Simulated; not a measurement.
# BAs (F-43m) under uniaxial strain along [001]

Wanted: the shifts of the zone-centre modes of BAs (F-43m) with strain.

Program: an electronic-structure code. Level of theory: DFT LDA, scalar-relativistic, plane waves, PAW; PAW set soft_1. Results are calculated unless marked as measured.

**1. Set-up**

Symmetry: F-43m, No. 216, cubic system. The conventional cell has a = 4.777 Å, b = 4.777 Å, c = 4.777 Å, α = 90.00°, β = 90.00°, γ = 90.00°. Nearest to B lie 4 As at 2.07 Å. Nearest to As lie 4 B at 2.07 Å. Farther neighbours are not listed.

**2. Bringing the structure to rest**

The cell and atoms are relaxed, since residual forces and stress would shift the frequencies.

File input.yaml:

```yaml
crystal:
  lattice:
    - [0.0, 2.3885, 2.3885]
    - [2.3885, 0.0, 2.3885]
    - [2.3885, 2.3885, 0.0]
  atoms:
    - { symbol: B, position: [0.0, 0.0, 0.0] }
    - { symbol: As, position: [0.75, 0.75, 0.75] }
kpoints:
  mp_grid: { grid: [10, 10, 10] }
hamiltonian:
  xc: lda
  pseudopotentials: { kind: paw, paw: { folder: soft_1 }, xc_functional: pbe }
scf:
  occupations: { method: gaussian, width: 0.02 }
output:
  forces: true
  stress: true
  eigenvalues: true
  write_density: true
  write_potential: true
  elf: true
  volumetric_format: npy
relax:
  adjacent_minimum: "off"
  f_tol: 0.005
  max_steps: 80
  cell: { stress_tol: 0.05 }
```

The run is started by

```console
> dft run input.yaml --threads 4 --pin off --max-ram 10240MiB --backend cpu --events-out ev --progress --plain --runs-dir out
```

Numbers of over 12 decimals in the logs are rounded to 6 here.

The program printed:

```text
Engine: dft, aarch64-unknown-linux-gnu
Pseudopotentials: kind: paw
Pseudopotential: B, paw, valence charge 3, recommended cutoff 420 eV (normal), soft_1/B.paw
Pseudopotential: As, paw, valence charge 15, recommended cutoff 420 eV (normal), soft_1/As.paw
Functional definition: SPW92
  exchange = slater_x
  correlation = pw_c
Crystal: 2 atoms, lattice volume = 27.252 Å³
Basis set: ecut = 420 eV, 531 PW (Γ)
Bands: 13, of which v1, the nominal top of the filled ones, is band 9 counted from 1 (8 counted from 0)
Symmetry: 24 space group operations
Space group: F-43m (ITA 216), of the structure as read, at distance tolerance 3.0e-5 Å
k-points: 47 of 1000 (time reversal used)
Non-local potential: B, projectors of the file, l = 0: 2, l = 1: 2, l = 2: 1
Non-local potential: As, projectors of the file, l = 0: 2, l = 1: 2, l = 2: 3, l = 3: 1
PAW form: soft (Blöchl's): semilocal exchange-correlation on the pseudo side does not see the compensation charge
PAW frozen core: B, regenerated for the run's functional, and the local potential with it (the file was generated under x = pbe(κ = 0.804, μ = 0.219515), c = pbe(β = 0.066725))
PAW frozen core: As, regenerated for the run's functional, and the local potential with it (the file was generated under x = pbe(κ = 0.804, μ = 0.219515), c = pbe(β = 0.066725))
PAW one-centre angular grid: B, 110 points (default); XC on 64 Gauss nodes
PAW one-centre angular grid: As, 590 points (default); XC on 64 Gauss nodes
Initial density: superposition of atomic densities (chi_scale 0.1, normalization cell, long waves kept (reshape's long-wave potential 0.00 eV rms))
Initial wavefunctions: pseudopotential atomic-orbital guess
Functional: x = slater, c = lda
SCF iter   1: F=—  HF=-4924.176126 eV  |F-HF|=—  |Δ(HF+E_count)|=         —  Δρ=7.48e-2  dr2=1.97e0  ethr=3.10e-3  ⟨swp⟩=5.7  Hψ=3445  notcnv=0
preconditioner: auto → none  [insulator: Δε(μ)=1.776 eV  Ē_g=12.423 eV  σ=0.020 eV  W_gap=1.00  n_scr=8 (ndim 8)  ℏωp=20.1 eV  f_vac=0.000  D(μ)=0.00/eV (n_scr^D=0)  ε∞_Penn≈3.6]
SCF iter   2: F=—  HF=-4923.572551 eV  |F-HF|=—  |Δ(HF+E_count)|=   6.04e-1  Δρ=2.49e-2  dr2=1.50e-1  ethr=3.10e-3  ⟨swp⟩=2.9  Hψ=1397  notcnv=0
SCF iter   3: F=—  HF=-4923.530083 eV  |F-HF|=—  |Δ(HF+E_count)|=   4.25e-2  Δρ=1.01e-2  dr2=1.90e-2  ethr=8.34e-4  ⟨swp⟩=2.1  Hψ=966  notcnv=0
SCF iter   4: F=—  HF=-4923.526539 eV  |F-HF|=—  |Δ(HF+E_count)|=   3.54e-3  Δρ=4.29e-3  dr2=3.90e-3  ethr=1.06e-4  ⟨swp⟩=2.7  Hψ=1172  notcnv=0
SCF iter   5: F=—  HF=-4923.525286 eV  |F-HF|=—  |Δ(HF+E_count)|=   1.25e-3  Δρ=1.03e-3  dr2=1.92e-4  ethr=2.17e-5  ⟨swp⟩=2.9  Hψ=1196  notcnv=0
SCF iter   6: F=—  HF=-4923.525253 eV  |F-HF|=—  |Δ(HF+E_count)|=   3.30e-5  Δρ=1.26e-4  dr2=2.39e-6  ethr=1.07e-6  ⟨swp⟩=2.2  Hψ=1041  notcnv=0
SCF iter   7: F=—  HF=-4923.525253 eV  |F-HF|=—  |Δ(HF+E_count)|=   6.84e-7  Δρ=6.70e-6  dr2=7.11e-9  ethr=5.56e-10  ⟨swp⟩=6.5  Hψ=3802  notcnv=0
SCF iter   8: F=-4923.525253 eV  HF=-4923.525253 eV  |F-HF|=5.46e-12  |Δ(HF+E_count)|=   1.28e-9  Δρ=3.28e-7  dr2=1.41e-11  ethr=3.95e-11  ⟨swp⟩=5.0  Hψ=2958  notcnv=0
SCF 1 converged in 8 iterations: F = -4923.525253 eV  dr2 = 1.41e-11
  greatest PAW one-centre occupation: 0.999 electrons in one spin orbital (limit 2), on the As atom at site 1 (counted from 0), in its partial waves of l = 2
relax step   1: F+E_penalty+E_count = -4923.52525330 eV  Δ(F+E_penalty+E_count) = +0.000e0 eV  max|allowed force component| = 2.145e-16 eV/Å  Δτ_max = 0.0000 Å  P = -3.962 GPa  Ω = 27.252 Å³  (8 SCF iters, accepted)
Crystal: 2 atoms, lattice volume = 26.690 Å³
Initial density: handed on by an earlier stage of this run
Initial wavefunctions: those handed on with the density
iter 1 solved again at ethr=2.43e-5 eV; its pass at ethr=3.10e-3 eV (dr2=4.38e-3 eV) is discarded
SCF iter   1: F=—  HF=-4923.536066 eV  |F-HF|=—  |Δ(HF+E_count)|=         —  Δρ=3.34e-3  dr2=4.41e-3  ethr=2.43e-5  ⟨swp⟩=1.1  Hψ=4139  notcnv=0
preconditioner: auto → none  [insulator: Δε(μ)=1.138 eV  Ē_g=12.506 eV  σ=0.020 eV  W_gap=1.00  n_scr=8 (ndim 8)  ℏωp=20.3 eV  f_vac=0.000  D(μ)=0.00/eV (n_scr^D=0)  ε∞_Penn≈3.6]
SCF iter   2: F=—  HF=-4923.534630 eV  |F-HF|=—  |Δ(HF+E_count)|=   1.44e-3  Δρ=7.97e-4  dr2=2.13e-4  ethr=2.43e-5  ⟨swp⟩=2.4  Hψ=975  notcnv=0
SCF iter   3: F=—  HF=-4923.534560 eV  |F-HF|=—  |Δ(HF+E_count)|=   6.99e-5  Δρ=2.69e-4  dr2=2.15e-5  ethr=1.18e-6  ⟨swp⟩=2.5  Hψ=924  notcnv=0
SCF iter   4: F=—  HF=-4923.534555 eV  |F-HF|=—  |Δ(HF+E_count)|=   5.17e-6  Δρ=7.99e-5  dr2=1.98e-6  ethr=1.20e-7  ⟨swp⟩=2.1  Hψ=1032  notcnv=0
SCF iter   5: F=-4923.534555 eV  HF=-4923.534555 eV  |F-HF|=2.07e-8  |Δ(HF+E_count)|=   5.17e-7  Δρ=1.75e-5  dr2=5.19e-8  ethr=1.11e-9  ⟨swp⟩=8.9  Hψ=4273  notcnv=0
SCF 2 converged in 5 iterations: F = -4923.534555 eV  dr2 = 5.19e-8
  Residual-converged pass: ⟨swp⟩=1.1  Hψ=803  notcnv=0  max |occ|·‖R‖ = 7.0e-9 eV (tolerance 1.0e-8 eV)  dr2=5.19e-8  dr2_onsite=2.27e-8  max |Δocc| = 0.0e0
relax step   2: F+E_penalty+E_count = -4923.53455472 eV  Δ(F+E_penalty+E_count) = -9.301e-3 eV  max|allowed force component| = 1.064e-16 eV/Å  Δτ_max = 0.0000 Å  P = -1.101 GPa  Ω = 26.690 Å³  energy of the carried Pulay correction = +3.259e-4 eV  (5 SCF iters, dr2 threshold 2.00e-7 eV, accepted)
Crystal: 2 atoms, lattice volume = 26.480 Å³
iter 1 solved again at ethr=3.66e-6 eV; its pass at ethr=3.10e-3 eV (dr2=6.58e-4 eV) is discarded
SCF iter   1: F=—  HF=-4923.535598 eV  |F-HF|=—  |Δ(HF+E_count)|=         —  Δρ=1.29e-3  dr2=6.54e-4  ethr=3.66e-6  ⟨swp⟩=1.4  Hψ=3810  notcnv=0
preconditioner: auto → none  [insulator: Δε(μ)=1.115 eV  Ē_g=12.570 eV  σ=0.020 eV  W_gap=1.00  n_scr=8 (ndim 8)  ℏωp=20.4 eV  f_vac=0.000  D(μ)=0.00/eV (n_scr^D=0)  ε∞_Penn≈3.6]
SCF iter   2: F=—  HF=-4923.535382 eV  |F-HF|=—  |Δ(HF+E_count)|=   2.16e-4  Δρ=3.02e-4  dr2=2.97e-5  ethr=3.63e-6  ⟨swp⟩=2.0  Hψ=948  notcnv=0
SCF iter   3: F=—  HF=-4923.535373 eV  |F-HF|=—  |Δ(HF+E_count)|=   9.30e-6  Δρ=1.05e-4  dr2=3.17e-6  ethr=1.65e-7  ⟨swp⟩=2.4  Hψ=914  notcnv=0
SCF iter   4: F=—  HF=-4923.535373 eV  |F-HF|=—  |Δ(HF+E_count)|=   6.37e-7  Δρ=3.35e-5  dr2=3.53e-7  ethr=1.76e-8  ⟨swp⟩=2.1  Hψ=1035  notcnv=0
SCF iter   5: F=-4923.535372 eV  HF=-4923.535372 eV  |F-HF|=3.07e-9  |Δ(HF+E_count)|=   9.86e-8  Δρ=7.51e-6  dr2=1.04e-8  ethr=1.11e-9  ⟨swp⟩=8.4  Hψ=4006  notcnv=0
SCF 3 converged in 5 iterations: F = -4923.535372 eV  dr2 = 1.04e-8
relax step   3: F+E_penalty+E_count = -4923.53537246 eV  Δ(F+E_penalty+E_count) = -8.177e-4 eV  max|allowed force component| = 6.650e-17 eV/Å  Δτ_max = 0.0000 Å  P = +0.050 GPa  Ω = 26.480 Å³  energy of the carried Pulay correction = +4.495e-4 eV  (5 SCF iters, dr2 threshold 2.00e-7 eV, accepted)
Initial wavefunctions: pseudopotential atomic-orbital guess (no wavefunctions were taken with the density)
iter 1 solved again at ethr=4.95e-8 eV; its pass at ethr=3.10e-3 eV (dr2=8.91e-6 eV) is discarded
SCF iter   1: F=—  HF=-4923.534962 eV  |F-HF|=—  |Δ(HF+E_count)|=         —  Δρ=5.10e-5  dr2=1.07e-7  ethr=4.95e-8  ⟨swp⟩=3.0  Hψ=5176  notcnv=0
preconditioner: auto → none  [insulator: Δε(μ)=1.105 eV  Ē_g=12.569 eV  σ=0.020 eV  W_gap=1.00  n_scr=8 (ndim 8)  ℏωp=20.4 eV  f_vac=0.000  D(μ)=0.00/eV (n_scr^D=0)  ε∞_Penn≈3.6]
SCF iter   2: F=—  HF=-4923.534962 eV  |F-HF|=—  |Δ(HF+E_count)|=   2.38e-7  Δρ=2.60e-5  dr2=3.28e-8  ethr=5.93e-10  ⟨swp⟩=2.0  Hψ=934  notcnv=0
SCF iter   3: F=—  HF=-4923.534962 eV  |F-HF|=—  |Δ(HF+E_count)|=   2.05e-8  Δρ=6.26e-6  dr2=3.73e-9  ethr=1.82e-10  ⟨swp⟩=2.6  Hψ=803  notcnv=0
SCF iter   4: F=—  HF=-4923.534962 eV  |F-HF|=—  |Δ(HF+E_count)|=  1.86e-10  Δρ=1.21e-6  dr2=1.17e-10  ethr=2.07e-11  ⟨swp⟩=2.0  Hψ=1026  notcnv=0
SCF iter   5: F=-4923.534962 eV  HF=-4923.534962 eV  |F-HF|=6.37e-12  |Δ(HF+E_count)|=  4.73e-11  Δρ=2.80e-7  dr2=3.33e-12  ethr=1.00e-12  ⟨swp⟩=5.3  Hψ=2288  notcnv=0
SCF 4 converged in 5 iterations: F = -4923.534962 eV  dr2 = 3.33e-12
relax step   4: F+E_penalty+E_count = -4923.53496194 eV  Δ(F+E_penalty+E_count) = +4.105e-4 eV  max|allowed force component| = 6.014e-17 eV/Å  Δτ_max = 0.0000 Å  P = +0.030 GPa  Ω = 26.480 Å³  stress off target by 3.05e-2 GPa  SCF on the basis re-selected at this cell (its energy is not comparable with the rows above)  (5 SCF iters)
basis re-selected at this cell: Δ(F+E_penalty+E_count) = +4.105e-4 eV, ΔP = -0.019 GPa vs the last step (what re-selecting the basis moved, of the pressure what is left beyond the Pulay correction that the steps carried, after the strain that the cell walked since its last selection, with what the two solves' SCF thresholds leave and, on support functions, any second-order correction that the steps lacked; it is no m [...]
SCF converged after 5 iterations
Free energy (F): -4923.534962 eV
Harris-Foulkes:  -4923.534962 eV  (|F-HF|=6.37e-12)
Internal energy: -4923.534962 eV  (E = F + TS)
E sigma→0 (E₀):  -4923.534962 eV
Fermi energy:    11.416130 eV
--- Per-component energies (eV) ---
  E_band       = -217.307685
  E_kinetic    = 148.596173
  E_local      = -1936.323068  (includes V_loc(G=0)·N_el)
  E_nonlocal   = -380.006015
  E_hartree    = 1093.291992
  E_xc         = -103.486033
  E_vxc        = -113.376946  (∫ρ·V_xc dr)
  E_paw        = -2005.330855  (= ΣΔE_a)
  E_vpaw       = -122.781747  (= ΣTr[D̂ρ^β])
  E_aug_tail   = -0.000004  (compensation charges beyond the density's cutoff)
  E_ewald      = -1742.398215
  E_core_change = 2.121063  (= ΣΔE_core)
  E_smearing   = -0.000000  (= −TS)
  E_closure    = 0.000000  (closes the sum)
  Σ components = -4923.534962   (vs F -4923.534962, Δ=0.00e0)
--- Forces (eV/Å), atoms counted from 1 ---
  atom   1  B     -0.00000000     0.00000000     0.00000000
  atom   2  As     0.00000000     0.00000000     0.00000000
  max |Σ_I F_I| component: 1.57e-16 eV/Å
--- Stress (GPa, compression-positive) ---
        0.030480       0.000000       0.000000
        0.000000       0.030480       0.000000
        0.000000       0.000000       0.030480
  P = ⅓ Tr σ = 0.0305 GPa (0.305 kbar)
--- Band table (eV; the first three rows and the last of 47) ---
  k-point 0: bands = [... 5 lower, -4.7887, 10.8638, 10.8638, 10.8638, 14.1535, 14.1535, 14.1535, 15.8767]
  k-point 1: bands = [... 5 lower, -4.6210, 9.4565, 10.5528, 10.5528, 14.3424, 14.5618, 14.5618, 16.6913]
  k-point 2: bands = [... 5 lower, -4.1257, 7.0528, 9.9637, 9.9637, 14.1777, 15.2925, 15.2925, 18.2135]
  k-point 46: bands = [... 5 lower, -0.3715, 2.7436, 5.3306, 5.5883, 15.3778, 15.7239, 18.8422, 18.8445]
--- Relaxed structure (3 steps of the walk, 3 accepted, 1 SCFs on fresh bases) ---
  F+E_penalty+E_count = -4923.53496194 eV   max|allowed force component| = 6.014e-17 eV/Å   (the final SCF, on the basis selected at the relaxed cell)
  cell:  # Å, volume = 26.4799 Å³
    - [0, 2.365713, 2.365713]
    - [2.365713, 0, 2.365713]
    - [2.365713, 2.365713, 0]
  atoms:
    - { symbol: B, position: [0, 0, 0] }
    - { symbol: As, position: [0.750000, 0.750000, 0.750000] }
```

The job ended after 2.3 s (4 threads of Arm Neoverse V2, shared host; peak memory 0.32 GiB).

The steps of the relaxation:

| step | energy less that of the first step (eV) | largest force component (eV/Å) | pressure (GPa) | volume (Å³) |
| --- | --- | --- | --- | --- |
| 1 | 0.0000 | 0.0000 | -3.96 | 27.25 |
| 2 | -0.0093 | 0.0000 | -1.10 | 26.69 |
| 3 | -0.0101 | 0.0000 | 0.05 | 26.48 |
| 4* | -0.0097 | 0.0000 | 0.03 | 26.48 |

Relaxation steps marked * repeat the geometry before them on a plane-wave basis chosen anew for their cell, so energy and pressure can jump there.

The run keeps the 24 symmetry operations that it works with, so distortions that break them were not tested.

| conventional cell, symmetrised | before | after | change |
| --- | --- | --- | --- |
| a (Å) | 4.777 | 4.731 | -1.0 % |
| b (Å) | 4.777 | 4.731 | -1.0 % |
| c (Å) | 4.777 | 4.731 | -1.0 % |
| volume (Å³/atom) | 13.63 | 13.24 | -2.8 % |

Final coordinates:

```
B As
1.0
     0.00000    2.36571    2.36571
     2.36571    0.00000    2.36571
     2.36571    2.36571    0.00000
B As
1 1
Direct
  0.00000 0.00000 0.00000
  0.75000 0.75000 0.75000
```

This step gave:

```
pressure          : 0.03048 GPa
gap on the k-mesh : 1.105 eV
volume per atom   : 13.24 Å³
```

ELF in the ac plane of a cell with a along [110], b along [-110] and c along [001] of the cube at fractional y = 0.000, with atoms of B and As within 0.2 Å of it. It is the smooth field of the valence electrons, not physical close to the nuclei.

Values, 7 rows by 16 columns, each cell a mean:
```
0.32 0.44 0.40 0.23 0.19 0.33 0.46 0.36 0.32 0.44 0.40 0.23 0.19 0.33 0.46 0.36
0.46 0.32 0.12 0.03 0.02 0.07 0.24 0.42 0.46 0.32 0.12 0.03 0.02 0.07 0.24 0.42
0.10 0.07 0.06 0.08 0.09 0.07 0.06 0.09 0.10 0.07 0.06 0.08 0.09 0.07 0.06 0.09
0.03 0.11 0.31 0.46 0.48 0.38 0.18 0.05 0.03 0.11 0.31 0.46 0.48 0.38 0.18 0.05
0.19 0.39 0.50 0.34 0.28 0.46 0.47 0.26 0.19 0.39 0.50 0.34 0.28 0.46 0.47 0.26
0.59 0.76 0.65 0.27 0.18 0.50 0.76 0.67 0.59 0.76 0.65 0.27 0.18 0.50 0.76 0.67
0.22 0.67 0.79 0.62 0.56 0.73 0.79 0.38 0.22 0.67 0.79 0.62 0.56 0.73 0.79 0.38
```
Columns run along a (6.7 Å), rows up along c (4.7 Å), edges of the conventional cell, whose origin can differ from the input's. Atoms in or near the plane, at fractional coordinates: B at (0.50, 0.00), B at (0.00, 0.00), As at (0.75, 0.25), As at (0.25, 0.25).

Valence density in the ac plane of a cell with a along [110], b along [-110] and c along [001] of the cube at fractional y = 0.000, with atoms of B and As within 0.2 Å of it. It is the smooth field of the valence electrons, not physical close to the nuclei.

Ten steps, logarithmic in the rise over the least value, from '0' (0 e/Å³) to '9' (36 e/Å³), each cell a mean:
```
2110000122211000112
1100000011110000011
1000000001100000001
0000000000000000000
0000000000000000000
0000000000000000000
0000110000000111000
0012331100001232100
0014774100012686210
0126996210113898311
1124774211123686321
2222332222222232222
1221111221221111122
```
Columns run along a (6.7 Å), rows up along c (4.7 Å), edges of the conventional cell, whose origin can differ from the input's. Atoms in or near the plane, at fractional coordinates: B at (0.50, 0.00), B at (0.00, 0.00), As at (0.75, 0.25), As at (0.25, 0.25).

Electrostatic potential energy in the ac plane of a cell with a along [110], b along [-110] and c along [001] of the cube at fractional y = 0.000, with atoms of B and As within 0.2 Å of it. With pseudopotentials it is smooth inside the atoms' cores, unlike the true potential.

Values in eV, 7 rows by 16 columns, each cell a mean:
```
-21  -5  10  13  13  12   3 -17 -21  -5  10  13  13  12   3 -17
 10  12  13  14  14  14  12  10  10  12  13  14  14  14  12  10
 13  13  13  13  13  13  13  13  13  13  13  13  13  13  13  13
 13  12   9   5   4   7  12  13  13  12   9   5   4   7  12  13
 12   8  -5   6  11  -3   3  11  12   8  -5   6  11  -3   3  11
  6   5  -5  14  18   1   0   6   6   5  -5  14  18   1   0   6
-28 -11   3   0  -1   2  -2 -25 -28 -11   3   0  -1   2  -2 -25
```
Columns run along a (6.7 Å; values clipped at the 3rd and 97th percentile), rows up along c (4.7 Å), edges of the conventional cell, whose origin can differ from the input's. Atoms in or near the plane, at fractional coordinates: B at (0.50, 0.00), B at (0.00, 0.00), As at (0.75, 0.25), As at (0.25, 0.25).

In this step the volume went from 13.63 to 13.24 Å³/atom.

**3. Tight relaxation**

Phonons need small forces and stress, so the relaxation is finished with tight tolerances on 12×12×12 k points.

File input.yaml:

```yaml
crystal:
  lattice:
    - [0.0, 2.3657126972, 2.3657126972]
    - [2.3657126972, 0.0, 2.3657126972]
    - [2.3657126972, 2.3657126972, 0.0]
  atoms:
    - { symbol: B, position: [0.0, 0.0, 0.0] }
    - { symbol: As, position: [0.75, 0.75, 0.75] }
kpoints:
  mp_grid: { grid: [12, 12, 12] }
hamiltonian:
  xc: lda
  pseudopotentials: { kind: paw, paw: { folder: soft_1 }, xc_functional: pbe }
scf:
  occupations: { method: fixed }
output:
  forces: true
  stress: true
  eigenvalues: true
relax:
  adjacent_minimum: "off"
  f_tol: 0.001
  max_steps: 60
  cell: { stress_tol: 0.01 }
```

The program printed:

```text
[...]
Crystal: 2 atoms, lattice volume = 26.480 Å³
Basis set: ecut = 420 eV, 531 PW (Γ)
Bands: 13, of which v1, the nominal top of the filled ones, is band 9 counted from 1 (8 counted from 0)
Symmetry: 24 space group operations
[...]
k-points: 72 of 1728 (time reversal used)
[...]
k-point 71: bands = [... 5 lower, -0.3559, 2.8085, 5.1897, 5.4934, 16.0706, 16.8735, 17.6338, 18.0903]
--- Relaxed structure (2 steps of the walk, 2 accepted, 1 SCFs on fresh bases) ---
[...]
cell:  # Å, volume = 26.4839 Å³
    - [0, 2.365831, 2.365831]
    - [2.365831, 0, 2.365831]
    - [2.365831, 2.365831, 0]
  atoms:
    - { symbol: B, position: [0, 0, 0] }
    - { symbol: As, position: [0.75, 0.75, 0.75] }
[key lines of the parts left out:]
SCF converged after 5 iterations
Free energy (F): -4923.535284 eV
Fermi energy:    10.861210 eV
P = ⅓ Tr σ = 0.0091 GPa (0.091 kbar)
```

Run time: 2.1 s. Hardware: 4 threads; peak memory 0.32 GiB; 7.2 s of CPU time.

Little changed from the start: no atom moved by 0.005 Å and no cell edge by 0.1 %.

This step gave:

| Property | Result |
| --- | --- |
| pressure | 0.009107 GPa |
| gap on the k-mesh | 1.111 eV |

The forces vanish by symmetry and the pressure is 0.009 GPa, within the tolerances set. The cell now holds 13.24 Å³/atom.

(Part 1 of 3 ends here.)

[Logs are printed without paths, hosts, clocks, repeated set-up lines and the standing remarks that a program may print on its own settings, such as how far it seeks lower states.]

[Hosts, paths, dates, database ids (printed as entryN), source tags and the programs' standing remarks are cut or masked in the printed files.]
